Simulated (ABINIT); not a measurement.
# Li2O (Fm-3m): G0W0 in ABINIT against the wavefunction cutoff in GW

How does the gap of Li2O (Fm-3m) converge in the wavefunction cutoff in GW?

Main program and level: ABINIT 10.8.3; LDA and many-body steps on it, plane waves.

### 1. The structure

The structure is cubic, space group Fm-3m (No. 225). The conventional cell has a = 4.610 Å, b = 4.610 Å, c = 4.610 Å, α = 90.00°, β = 90.00°, γ = 90.00°. Nearest to Li lie 4 O at 2.00 Å. Nearest to O lie 8 Li at 2.00 Å. Farther neighbours and most contacts between anions are not listed.

The cell and positions come from the Crystallography Open Database and are kept as given unless a step says otherwise.

### 2. Screening, 4×4×4 mesh, 24 bands, screening to 130.6 eV

This step: ABINIT 10.8.3; RPA screening on LDA, plane waves, norm-conserving pseudopotentials.

The RPA dielectric matrix is built and inverted for each q.

The input, run.abi:

```
acell 3*1.0 Angstrom
rprim 
  0.000000000000 2.305000000000 2.305000000000
  2.305000000000 0.000000000000 2.305000000000
  2.305000000000 2.305000000000 0.000000000000
ntypat 2
znucl 3 8
natom 3
typat 1 1 2
xred 
  0.250000000000 0.250000000000 0.250000000000
  0.750000000000 0.750000000000 0.750000000000
  0.000000000000 0.000000000000 0.000000000000
pp_dirpath "pseudos"
pseudos "Li.upf, O.upf"
ecut 36
ngkpt 4 4 4
nshiftk 1
shiftk 0 0 0
kptopt 1
chksymbreak 0
istwfk *1
occopt 1
irdwfk 1
optdriver 3
nband 24
ecuteps 4.8
inclvkb 2
awtr 1
symchi 1
ecutwfn 10.8
indata_prefix "in"
outdata_prefix "out"
tmpdata_prefix "tmp"
```

Launch:

```sh
OMP_NUM_THREADS=1 mpirun -n 4 abinit run.abi > log
```

Output:

```text
.Version 10.8.3 of ABINIT. v10.8.2 released Aug 2026.

 Symmetries : space group Fm -3 m (#225); Bravais cF (face-center cubic)
[... echo of the input left out ...]
== DATASET  1 ==================================================================
-   mpi_nproc: 4, omp_nthreads: 1 (-1 if OMP is not activated)

--- !DatasetInfo
iteration_state: {dtset: 1, }
dimensions: {natom: 3, nkpt: 8, mband: 24, nsppol: 1, nspinor: 1, nspden: 1, mpw: 290, }
cutoff_energies: {ecut:  10.8, pawecutdg:  -1.0, }
electrons: {nelect:   1.20000000E+01, charge:   0.00000000E+00, occopt:   1.00000000E+00, tsmear:   1.00000000E-02, }

 SCREENING: Calculation of the susceptibility and dielectric matrices

 Based on a program developped by R.W. Godby, V. Olevano, G. Onida, and L. Reining.
 Incorporated in ABINIT by V. Olevano, G.-M. Rignanese, and M. Torrent.
.Using double precision arithmetic ; gwpc =  8

[... cell and pseudopotentials left out ...]
--------------------------------------------------------------------------------

 ==== K-mesh for the wavefunctions ====
 Number of points in the irreducible wedge :     8
[... list of points left out ...]
 Together with 48 symmetry operations and time-reversal symmetry
 yields    64 points in the full Brillouin Zone.

 ==== Q-mesh for the screening function ====
 Number of points in the irreducible wedge :     8
[... list of points left out ...]
 Together with 48 symmetry operations and time-reversal symmetry
 yields    64 points in the full Brillouin Zone.

 setmesh: FFT mesh size selected  =    15x   15x   15
          total number of points  =         3375

 vcoul_init : cutoff-mode = AUXILIARY_FUNCTION
 q-points for optical limit:   1
     1)      0.000010    0.000020    0.000030

- screening: taking advantage of time-reversal symmetry
- Maximum band index for partially occupied states nbvw = 6
- Remaining bands to be divided among processors   nbcw = 18
- Number of bands treated by each node ~4

 Number of electrons calculated from density =   11.8533; Expected =   12.0000
 average of density, n =  0.071714
 r_s =    1.4931
 omega_plasma =   25.8319 [eV]

 calculating chi0 at frequencies [eV] :
  1    0.000000E+00    0.000000E+00
  2    0.000000E+00    2.583190E+01

--------------------------------------------------------------------------------
  q-point number  1        q = ( 0.000000, 0.000000, 0.000000) [r.l.u.]
--------------------------------------------------------------------------------
[... chi0 elements left out ...]
 For q-point:  0.000010 0.000020 0.000030
  dielectric constant =   2.9445
  dielectric constant without local fields =   3.1889

  Average fulfillment of the sum rule on Im[epsilon] for q-point    1 :     31.40  [%]
[... wings left out ...]
  q-point number  2        q = ( 0.250000, 0.000000, 0.000000) [r.l.u.]
--------------------------------------------------------------------------------
[... chi0 elements left out ...]
  Average fulfillment of the sum rule on Im[epsilon] for q-point    2 :     55.31  [%]

 [... 6 further q-points ...]
```

The job ended after 1.5 s (4 MPI ranks of Intel Xeon 6975P-C (Granite Rapids), shared host; peak memory 0.07 GiB).

Numbers from this step:

```
ε∞ with local fields, on this mesh, along the program's q direction : 2.945
the same without local fields                                       : 3.189
plasma frequency                                                    : 25.83 eV
plane waves in the screening matrix                                 : 65
```

Local fields lower ε∞ by 8 %. On a Γ-centred mesh this coarse the value itself is usually too large, while a short band sum pulls it down.

### 3. 10.8 Ha

This step: G0W0 on LDA, plane waves, norm-conserving pseudopotentials.

run.abi: that of step 2 with these lines changed.

```diff
@@ -24,8 +24,17 @@
 irdwfk 1
-optdriver 3
+optdriver 4
 nband 24
+gwcalctyp 0
+ecutsigx 10.8
+symsigma 1
+nkptgw 2
+kptgw 
+  0.0000000000 0.0000000000 0.0000000000
+  0.5000000000 0.5000000000 0.0000000000
+bdgw 
+  4 10
+  5 9
 ecuteps 4.8
-inclvkb 2
-awtr 1
-symchi 1
+irdscr 1
+ppmodel 1
 ecutwfn 10.8
```

Output:

```text
.Version 10.8.3 of ABINIT. v10.8.2 released Aug 2026.

 Symmetries : space group Fm -3 m (#225); Bravais cF (face-center cubic)
[... echo of the input left out ...]
== DATASET  1 ==================================================================
-   mpi_nproc: 4, omp_nthreads: 1 (-1 if OMP is not activated)

--- !DatasetInfo
iteration_state: {dtset: 1, }
dimensions: {natom: 3, nkpt: 8, mband: 24, nsppol: 1, nspinor: 1, nspden: 1, mpw: 290, }
cutoff_energies: {ecut:  10.8, pawecutdg:  -1.0, }
electrons: {nelect:   1.20000000E+01, charge:   0.00000000E+00, occopt:   1.00000000E+00, tsmear:   1.00000000E-02, }

 SIGMA: Calculation of the GW corrections

 Based on a program developped by R.W. Godby, V. Olevano, G. Onida, and L. Reining.
 Incorporated in ABINIT by V. Olevano, G.-M. Rignanese, and M. Torrent.
.Using double precision arithmetic ; gwpc =  8

[... cell and pseudopotentials left out ...]
--------------------------------------------------------------------------------

 ==== K-mesh for the wavefunctions ====
 Number of points in the irreducible wedge :     8
[... list of points left out ...]
 Together with 48 symmetry operations and time-reversal symmetry
 yields    64 points in the full Brillouin Zone.

 ==== Q-mesh for screening function ====
 Number of points in the irreducible wedge :     8
[... list of points left out ...]
 Together with 48 symmetry operations and time-reversal symmetry
 yields    64 points in the full Brillouin Zone.

 vcoul_init : cutoff-mode = AUXILIARY_FUNCTION
 q-points for optical limit:   1
     1)      0.000010    0.000020    0.000030
 setmesh: FFT mesh size selected  =    18x   18x   18
          total number of points  =         5832

 Number of electrons calculated from density =   11.8533; Expected =   12.0000
 average of density, n =  0.071714
 r_s =    1.4931
 omega_plasma =   25.8319 [eV]

 === KS Band Gaps ===
  >>>> For spin  1
   Minimum direct gap =   5.3066 [eV], located at k-point      :   0.0000  0.0000  0.0000
   Fundamental gap    =   4.8404 [eV], Top of valence bands at :   0.0000  0.0000  0.0000
                                       Bottom of conduction at :   0.5000  0.5000  0.0000
 SIGMA fundamental parameters:
 PLASMON POLE MODEL  1
 number of plane-waves for SigmaX                  283
 number of plane-waves for SigmaC and W             65
 number of plane-waves for wavefunctions           283
 number of bands                                    24
 number of independent spin polarizations            1
 number of spinorial components                      1
 number of k-points in IBZ                           8
 number of q-points in IBZ                           8
 number of symmetry operations                      48
 number of k-points in BZ                           64
 number of q-points in BZ                           64
 number of frequencies for dSigma/dE                 9
 frequency step for dSigma/dE [eV]                0.25
 number of omega for Sigma on real axis              0
 max omega for Sigma on real axis  [eV]           0.00
 zcut for avoiding poles [eV]                     0.10

 EPSILON^-1 parameters (SCR file):
 dimension of the eps^-1 matrix on file             65
 dimension of the eps^-1 matrix used                65
 number of plane-waves for wavefunctions           283
 number of bands                                    24
 number of q-points in IBZ                           8
 number of frequencies                               2
 number of real frequencies                          1
 number of imag frequencies                          1

 matrix elements of self-energy operator (all in [eV])

 Perturbative Calculation

--- !SelfEnergy_ee
iteration_state: {dtset: 1, }
kpoint     : [   0.000,    0.000,    0.000, ]
spin       : 1
KS_gap     :    5.307
QP_gap     :    7.569
Delta_QP_KS:    2.263
data: !SigmaeeData |
     Band     E0 <VxcDFT>   SigX SigC(E0)      Z dSigC/dE  Sig(E)    E-E0       E
        4   0.575 -18.350 -23.461   4.208   0.799  -0.251 -19.072  -0.722  -0.146
        5   0.575 -18.350 -23.461   4.208   0.799  -0.251 -19.072  -0.722  -0.146
        6   0.575 -18.350 -23.461   4.208   0.799  -0.251 -19.072  -0.722  -0.146
        7   5.882 -10.555  -5.550  -3.187   0.848  -0.180  -9.014   1.541   7.423
        8  12.234  -9.769  -3.508  -3.552   0.858  -0.166  -7.444   2.325  14.559
        9  12.234  -9.769  -3.508  -3.552   0.858  -0.166  -7.444   2.325  14.559
[...]
--- !SelfEnergy_ee
iteration_state: {dtset: 1, }
kpoint     : [   0.500,    0.500,    0.000, ]
spin       : 1
KS_gap     :    6.272
QP_gap     :    8.722
Delta_QP_KS:    2.450
data: !SigmaeeData |
     Band     E0 <VxcDFT>   SigX SigC(E0)      Z dSigC/dE  Sig(E)    E-E0       E
[...]
7   5.416  -8.702  -3.831  -3.143   0.858  -0.165  -7.218   1.484   6.899
        8  13.891 -12.467  -5.336  -3.921   0.819  -0.221  -9.838   2.629  16.521
        9  13.891 -12.467  -5.336  -3.921   0.819  -0.221  -9.838   2.629  16.521

== END DATASET(S) ==============================================================
================================================================================

 -outvars: echo values of variables after computation  --------
           etotal      0.0000000000E+00
            nband          24
             nkpt           8
          spgroup         225
 [... the other variables as echoed above ...]

 Calculation completed.
```

Wall time 1.7 s (4 MPI ranks); peak memory 0.07 GiB; 5.8 s of CPU time.

This step gave:

```yaml
g0w0_gap_on_the_points_computed: 7.045 eV
starting_gap_on_the_mesh: 4.840 eV
k_of_the_valence_top: 0, 0, 0
k_of_the_conduction_bottom: 0.5, 0.5, 0
z_at_the_valence_top: 0.799
z_at_the_conduction_bottom: 0.858
least_direct_g0w0_gap_on_the_computed_points: 7.569 eV
```

### 4. Screening, 4×4×4 mesh, 24 bands, screening to 130.6 eV

This step: RPA screening on LDA, plane waves, norm-conserving pseudopotentials.

run.abi: that of step 3 with these lines changed.

```diff
@@ -24,18 +24,9 @@
 irdwfk 1
-optdriver 4
+optdriver 3
 nband 24
-gwcalctyp 0
-ecutsigx 10.8
-symsigma 1
-nkptgw 2
-kptgw 
-  0.0000000000 0.0000000000 0.0000000000
-  0.5000000000 0.5000000000 0.0000000000
-bdgw 
-  4 10
-  5 9
 ecuteps 4.8
-irdscr 1
-ppmodel 1
-ecutwfn 10.8
+inclvkb 2
+awtr 1
+symchi 1
+ecutwfn 18
 indata_prefix "in"
```

Output:

```text
.Version 10.8.3 of ABINIT. v10.8.2 released Aug 2026.

 Symmetries : space group Fm -3 m (#225); Bravais cF (face-center cubic)
[... echo of the input left out ...]
== DATASET  1 ==================================================================
-   mpi_nproc: 4, omp_nthreads: 1 (-1 if OMP is not activated)

--- !DatasetInfo
iteration_state: {dtset: 1, }
dimensions: {natom: 3, nkpt: 8, mband: 24, nsppol: 1, nspinor: 1, nspden: 1, mpw: 620, }
cutoff_energies: {ecut:  18.0, pawecutdg:  -1.0, }
electrons: {nelect:   1.20000000E+01, charge:   0.00000000E+00, occopt:   1.00000000E+00, tsmear:   1.00000000E-02, }

 SCREENING: Calculation of the susceptibility and dielectric matrices

 Based on a program developped by R.W. Godby, V. Olevano, G. Onida, and L. Reining.
 Incorporated in ABINIT by V. Olevano, G.-M. Rignanese, and M. Torrent.
.Using double precision arithmetic ; gwpc =  8

[... cell and pseudopotentials left out ...]
--------------------------------------------------------------------------------

 ==== K-mesh for the wavefunctions ====
 Number of points in the irreducible wedge :     8
[... list of points left out ...]
 Together with 48 symmetry operations and time-reversal symmetry
 yields    64 points in the full Brillouin Zone.

 ==== Q-mesh for the screening function ====
 Number of points in the irreducible wedge :     8
[... list of points left out ...]
 Together with 48 symmetry operations and time-reversal symmetry
 yields    64 points in the full Brillouin Zone.

 setmesh: FFT mesh size selected  =    18x   18x   18
          total number of points  =         5832

 vcoul_init : cutoff-mode = AUXILIARY_FUNCTION
 q-points for optical limit:   1
     1)      0.000010    0.000020    0.000030

- screening: taking advantage of time-reversal symmetry
- Maximum band index for partially occupied states nbvw = 6
- Remaining bands to be divided among processors   nbcw = 18
- Number of bands treated by each node ~4

 Number of electrons calculated from density =   11.9847; Expected =   12.0000
 average of density, n =  0.072508
 r_s =    1.4877
 omega_plasma =   25.9746 [eV]

 calculating chi0 at frequencies [eV] :
  1    0.000000E+00    0.000000E+00
  2    0.000000E+00    2.597462E+01

--------------------------------------------------------------------------------
  q-point number  1        q = ( 0.000000, 0.000000, 0.000000) [r.l.u.]
--------------------------------------------------------------------------------
[... chi0 elements left out ...]
 For q-point:  0.000010 0.000020 0.000030
  dielectric constant =   2.8488
  dielectric constant without local fields =   3.0847

  Average fulfillment of the sum rule on Im[epsilon] for q-point    1 :     31.86  [%]
[... wings left out ...]
  q-point number  2        q = ( 0.250000, 0.000000, 0.000000) [r.l.u.]
--------------------------------------------------------------------------------
[... chi0 elements left out ...]
  Average fulfillment of the sum rule on Im[epsilon] for q-point    2 :     55.30  [%]

 [... 6 further q-points ...]
```

Run time: 1.9 s. Hardware: 4 MPI ranks; peak memory 0.08 GiB.

This step gave:

| Property | Result |
| --- | --- |
| ε∞ with local fields, on this mesh, along the program's q direction | 2.849 |
| the same without local fields | 3.085 |
| plasma frequency | 25.97 eV |
| plane waves in the screening matrix | 65 |

### 5. 18 Ha

The self-energy is evaluated for the states that the input lists, and the levels follow from it, in one-shot runs by the linearised quasiparticle equation.

This step: G0W0 on LDA, plane waves, norm-conserving pseudopotentials.

run.abi: that of step 4 with these lines changed.

```diff
@@ -24,8 +24,17 @@
 irdwfk 1
-optdriver 3
+optdriver 4
 nband 24
+gwcalctyp 0
+ecutsigx 18
+symsigma 1
+nkptgw 2
+kptgw 
+  0.0000000000 0.0000000000 0.0000000000
+  0.5000000000 0.5000000000 0.0000000000
+bdgw 
+  4 10
+  5 9
 ecuteps 4.8
-inclvkb 2
-awtr 1
-symchi 1
+irdscr 1
+ppmodel 1
 ecutwfn 18
```

Output:

```text
.Version 10.8.3 of ABINIT. v10.8.2 released Aug 2026.

 Symmetries : space group Fm -3 m (#225); Bravais cF (face-center cubic)
[... echo of the input left out ...]
== DATASET  1 ==================================================================
-   mpi_nproc: 4, omp_nthreads: 1 (-1 if OMP is not activated)

--- !DatasetInfo
iteration_state: {dtset: 1, }
dimensions: {natom: 3, nkpt: 8, mband: 24, nsppol: 1, nspinor: 1, nspden: 1, mpw: 620, }
cutoff_energies: {ecut:  18.0, pawecutdg:  -1.0, }
electrons: {nelect:   1.20000000E+01, charge:   0.00000000E+00, occopt:   1.00000000E+00, tsmear:   1.00000000E-02, }

 SIGMA: Calculation of the GW corrections

 Based on a program developped by R.W. Godby, V. Olevano, G. Onida, and L. Reining.
 Incorporated in ABINIT by V. Olevano, G.-M. Rignanese, and M. Torrent.
.Using double precision arithmetic ; gwpc =  8

[... cell and pseudopotentials left out ...]
--------------------------------------------------------------------------------

 ==== K-mesh for the wavefunctions ====
 Number of points in the irreducible wedge :     8
[... list of points left out ...]
 Together with 48 symmetry operations and time-reversal symmetry
 yields    64 points in the full Brillouin Zone.

 ==== Q-mesh for screening function ====
 Number of points in the irreducible wedge :     8
[... list of points left out ...]
 Together with 48 symmetry operations and time-reversal symmetry
 yields    64 points in the full Brillouin Zone.

 vcoul_init : cutoff-mode = AUXILIARY_FUNCTION
 q-points for optical limit:   1
     1)      0.000010    0.000020    0.000030
 setmesh: FFT mesh size selected  =    24x   24x   24
          total number of points  =        13824

 Number of electrons calculated from density =   11.9847; Expected =   12.0000
[...]
number of omega for Sigma on real axis              0
 max omega for Sigma on real axis  [eV]           0.00
 zcut for avoiding poles [eV]                     0.10

 EPSILON^-1 parameters (SCR file):
 dimension of the eps^-1 matrix on file             65
 dimension of the eps^-1 matrix used                65
 number of plane-waves for wavefunctions           609
 number of bands                                    24
 number of q-points in IBZ                           8
 number of frequencies                               2
 number of real frequencies                          1
 number of imag frequencies                          1

 matrix elements of self-energy operator (all in [eV])

 Perturbative Calculation

--- !SelfEnergy_ee
iteration_state: {dtset: 1, }
kpoint     : [   0.000,    0.000,    0.000, ]
spin       : 1
KS_gap     :    5.307
QP_gap     :    7.665
Delta_QP_KS:    2.358
data: !SigmaeeData |
     Band     E0 <VxcDFT>   SigX SigC(E0)      Z dSigC/dE  Sig(E)    E-E0       E
        4   0.575 -19.003 -24.512   4.384   0.792  -0.263 -19.894  -0.891  -0.315
        5   0.575 -19.003 -24.512   4.384   0.792  -0.263 -19.894  -0.891  -0.315
        6   0.575 -19.003 -24.512   4.384   0.792  -0.263 -19.894  -0.891  -0.315
[...]
--- !SelfEnergy_ee
iteration_state: {dtset: 1, }
kpoint     : [   0.500,    0.500,    0.000, ]
spin       : 1
KS_gap     :    6.272
QP_gap     :    8.851
Delta_QP_KS:    2.578
data: !SigmaeeData |
     Band     E0 <VxcDFT>   SigX SigC(E0)      Z dSigC/dE  Sig(E)    E-E0       E
[...]
8  13.891 -12.919  -5.862  -3.955   0.819  -0.221 -10.378   2.541  16.433
        9  13.891 -12.919  -5.862  -3.955   0.819  -0.221 -10.378   2.541  16.433

== END DATASET(S) ==============================================================
================================================================================

 -outvars: echo values of variables after computation  --------
           etotal      0.0000000000E+00
            nband          24
             nkpt           8
          spgroup         225
 [... the other variables as echoed above ...]

 Calculation completed.
```

It took 1.7 s on 4 MPI ranks; peak memory 0.08 GiB.

This step gave:

```
G0W0 gap on the points computed              : 7.2 eV
starting gap on the mesh                     : 4.840 eV
k of the valence top                         : 0, 0, 0
k of the conduction bottom                   : 0.5, 0.5, 0
Z at the valence top                         : 0.792
Z at the conduction bottom                   : 0.859
least direct G0W0 gap on the computed points : 7.664 eV
```

The gap on the mesh goes from 4.84 eV to 7.20 eV, a correction of +2.36 eV.

(Part 1 of 2 ends here.)

[Paths, hosts, dates, memory and timing lines, banners, echoed tables and standing remarks are left out of the program output.]

[Logs are printed without paths, hosts, clocks, repeated set-up lines and the standing remarks that a program may print on its own settings, such as how far it seeks lower states.]

[Runs of the session that timed out or met a known fault of the program may be left out.]

[Hosts, paths, dates, database ids (printed as entryN), source tags and the programs' standing remarks are cut or masked in the printed files.]

[G0W0 gaps are taken among the corrected bands and points alone; a level outside them can change the order at an edge.]

[Where the unnamed code stands beside ABINIT at settings called matched, ABINIT's density can come from a denser mesh and the files from another edition; pairs whose starting gaps differed by over 0.03 eV were left out, so agreement reads better than it is.]
